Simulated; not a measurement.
# GaAs (F-43m) under uniaxial strain along [110], part 2 of 2

Aim: how do the optical modes of GaAs (F-43m) shift and split under this strain?

DFT PBE, scalar-relativistic, plane waves, PAW; PAW set soft_1.

So far, highest optical mode at the zone centre (no LO-TO term) (cm⁻¹): step 4 (zone-centre response at rest) 252; step 6 (strain 4 %) 250.

## (7) A member of the series: uniaxial strain of -4 % along [110] (continued)

The steps of the relaxation:

| step | energy less that of the first step (eV) | largest force component (eV/Å) | pressure (GPa) | volume (Å³) |
| --- | --- | --- | --- | --- |
| 1 | 0.0000 | 0.0793 | 1.86 | 46.12 |
| 2 | -0.0005 | 0.0161 | 1.58 | 46.29 |
| 3 | -0.0006 | 0.0008 | 1.55 | 46.31 |
| 4* | -0.0006 | 0.0008 | 1.55 | 46.31 |

Relaxation steps marked * repeat the geometry before them on a plane-wave basis chosen anew for their cell, so energy and pressure can jump there.

The run keeps the 4 symmetry operations that it works with, so distortions that break them were not tested.

| conventional cell, symmetrised | before | after | change |
| --- | --- | --- | --- |
| a (Å) | 3.900 | 3.900 | +0.0 % |
| b (Å) | 4.066 | 4.067 | +0.0 % |
| c (Å) | 5.816 | 5.839 | +0.4 % |
| volume (Å³/atom) | 23.06 | 23.15 | +0.4 % |

The relaxed structure:

```xyz
2
Lattice="-0.0588 2.8168 2.9196 2.8168 -0.0588 2.9196 2.7580 2.7580 0.0000" Properties=species:S:1:pos:R:3 pbc="T T T"
Ga    0.0000    0.0000    0.0160
As    4.1370    4.1370    4.3633
```

Numbers from this step:

```yaml
pressure: 1.546 GPa
volume_per_atom: 23.15 Å³
gap_on_the_k_mesh: 0.05052 eV
```

The largest force component left is 0.83 meV/Å.

## (8) Modes of this member: uniaxial strain of -4 % along [110]

The zone-centre modes follow for uniaxial strain of -4 % along [110].

input.yaml reads:

```yaml
crystal:
  lattice:
    - [-0.0587726002, 2.8168018934, 2.9195651915]
    - [2.8168018934, -0.0587726002, 2.9195651915]
    - [2.7580292932, 2.7580292932, 0.0]
  atoms:
    - { symbol: Ga, position: [0.0027415011, 0.0027415011, -0.0027415011] }
    - { symbol: As, position: [0.7472584989, 0.7472584989, 0.7527415011] }
kpoints:
  mp_grid: { grid: [12, 12, 12] }
hamiltonian:
  xc: pbe
  pseudopotentials: { kind: paw, paw: { folder: soft_1 } }
scf:
  occupations: { method: gaussian, width: 0.02 }
output:
  eigenvalues: true
phonons:
  method: dfpt
```

Launch:

```
> dft run input.yaml --threads 4 --pin off --max-ram 10240MiB --backend cpu --events-out ev --progress --plain --runs-dir out
```

The job ended after 56 s (4 threads of Arm Neoverse V1, shared host; peak memory 1.4 GiB; 3.5 min of CPU time).

Numbers from this step:

| Item | Value |
| --- | --- |
| sum-rule residual before enforcement | 2.63e-5 eV/Å² |
| highest optical mode at the zone centre (no LO-TO term) | 262.4 cm⁻¹ |
| lowest optical zone-centre mode | 252.9 cm⁻¹ |

Without the LO-TO term. Patterns of degenerate modes are one choice out of their space. Modes at Γ, with each element's share of the kinetic energy:

| mode | frequency (cm⁻¹) | symmetry | Ga % | As % |
| --- | --- | --- | --- | --- |
| 1 | 0.0 | acoustic | 48 | 52 |
| 2 | 0.0 | acoustic | 48 | 52 |
| 3 | 0.0 | acoustic | 48 | 52 |
| 4 | 252.9 | B2 | 52 | 48 |
| 5 | 259.0 | A1 | 52 | 48 |
| 6 | 262.4 | B1 | 52 | 48 |

Without the LO-TO term the lowest optical mode is real, 253 cm⁻¹, and the highest lies at 262.4 cm⁻¹.

Between step 4 and this run (strain -4 %) the value for the highest optical mode at the zone centre (no LO-TO term) moves from 252 cm⁻¹ to 262 cm⁻¹ (+4 %).

## (9) All members side by side

The members are set side by side, also those not shown above.

Stress is positive in compression; energies are extrapolated to zero smearing, and E0 is that at rest; the edges not held and the atoms are relaxed in each cell; all runs use 12×12×12 k points and Gaussian smearing of 0.02 eV. State of the crystal along the series:

| strain (%) | stress along the axis (GPa) | free strain along [-110] (%) | free strain along [001] (%) | E - E0 (meV/atom) | gap on mesh (eV) |
| --- | --- | --- | --- | --- | --- |
| -4 | 4.641 | 0.09145 | 1.623 | 13.43 | 0.05052 |
| -3 | 3.392 | 0.06429 | 1.223 | 7.402 | 0.09477 |
| -2 | 2.204 | 0.04027 | 0.8204 | 3.224 | 0.1269 |
| -1 | 1.073 | 0.01866 | 0.4144 | 0.7912 | 0.1484 |
| 0 | 8.57e-4 | 0 | 0 | 0 | 0.1614 |
| 1 | -1.01 | -0.01508 | -0.4159 | 0.755 | 0.09837 |
| 2 | -1.954 | -0.02072 | -0.8305 | 2.941 | 0.08265 |
| 3 | -2.853 | -0.02179 | -1.252 | 6.465 | 0.09095 |
| 4 | -3.703 | -0.02434 | -1.677 | 11.25 | 0.1086 |

Optical modes are counted from below at rest and tracked from member to member by their patterns, and modes that stay within 0.3 cm⁻¹ of each other stand once; labels, where given, are those at rest; the edges not held and the atoms are relaxed in each cell; all runs use 12×12×12 k points and Gaussian smearing of 0.02 eV. Optical modes along the series:

| strain (%) | optical mode 1 T2, moving along [110] (cm⁻¹) | optical mode 2 T2, moving along [001] (cm⁻¹) | optical mode 3 T2, moving along [-110] (cm⁻¹) |
| --- | --- | --- | --- |
| -4 | 262.4 | 259 | 252.9 |
| -3 | 260.4 | 257.6 | 252.5 |
| -2 | 257.9 | 255.6 | 252.2 |
| -1 | 255.1 | 253.7 | 252 |
| 0 | 251.9 | 251.9 | 251.9 |
| 1 | 248.2 | 250.1 | 251.8 |
| 2 | 243.8 | 248.2 | 250.4 |
| 3 | 239.6 | 246.4 | 249.7 |
| 4 | 235.4 | 244.7 | 249.8 |

Value and slope at zero strain of a cubic (a lower polynomial where under five rows exist) through the rows within 2 % of rest. Slopes at rest:

| mode | frequency (cm⁻¹) | shift per percent of strain (cm⁻¹) | shift per GPa of compressive stress (cm⁻¹) |
| --- | --- | --- | --- |
| optical mode 1 T2, moving along [110] | 251.9 | -3.42 | 3.28 |
| optical mode 2 T2, moving along [001] | 251.9 | -1.82 | 1.75 |
| optical mode 3 T2, moving along [-110] | 252 | 0 | 0 |

## (10) Results

```
members                                                          : 9
highest optical mode at the zone centre (no LO-TO term), at rest : 251.9 cm⁻¹
Young’s modulus along [110]                                      : 104 GPa
optical mode 1 T2, moving along [110], shift per percent         : -3.42 cm⁻¹
optical mode 2 T2, moving along [001], shift per percent         : -1.82 cm⁻¹
optical mode 3 T2, moving along [-110], shift per percent        : 0.00 cm⁻¹
```

What this shows: The stress changes by 1.04 GPa for each percent, a Young’s modulus of 104 GPa along [110]. For each percent the free edges respond with -0.02 % along [-110] and -0.42 % along [001]. The strain lowers the symmetry: the level at 251.9 cm⁻¹ splits, into 262.4, 259.0 and 252.9 cm⁻¹ at -4 %. Within 2 % of rest optical mode 3 T2, moving along [-110] bends away from a straight line, so a single slope holds only near rest. The fastest shift in the table of slopes is -3.4 cm⁻¹ for each percent (optical mode 1 T2, moving along [110]), or 3.3 cm⁻¹ for each GPa of compressive stress. For small strain, the measured shift of a line that Raman or infrared light can see, divided by its slope, estimates the stress, if the state of stress is of this kind. These are harmonic frequencies at zero temperature: anharmonic shifts, linewidths and thermal expansion are left out. Only the zone centre was solved, so an instability at another wavevector cannot show here.

[Logs are printed without paths, hosts, clocks, repeated set-up lines and the standing remarks that a program may print on its own settings, such as how far it seeks lower states.]

[Hosts, paths, dates, database ids (printed as entryN), source tags and the programs' standing remarks are cut or masked in the printed files.]
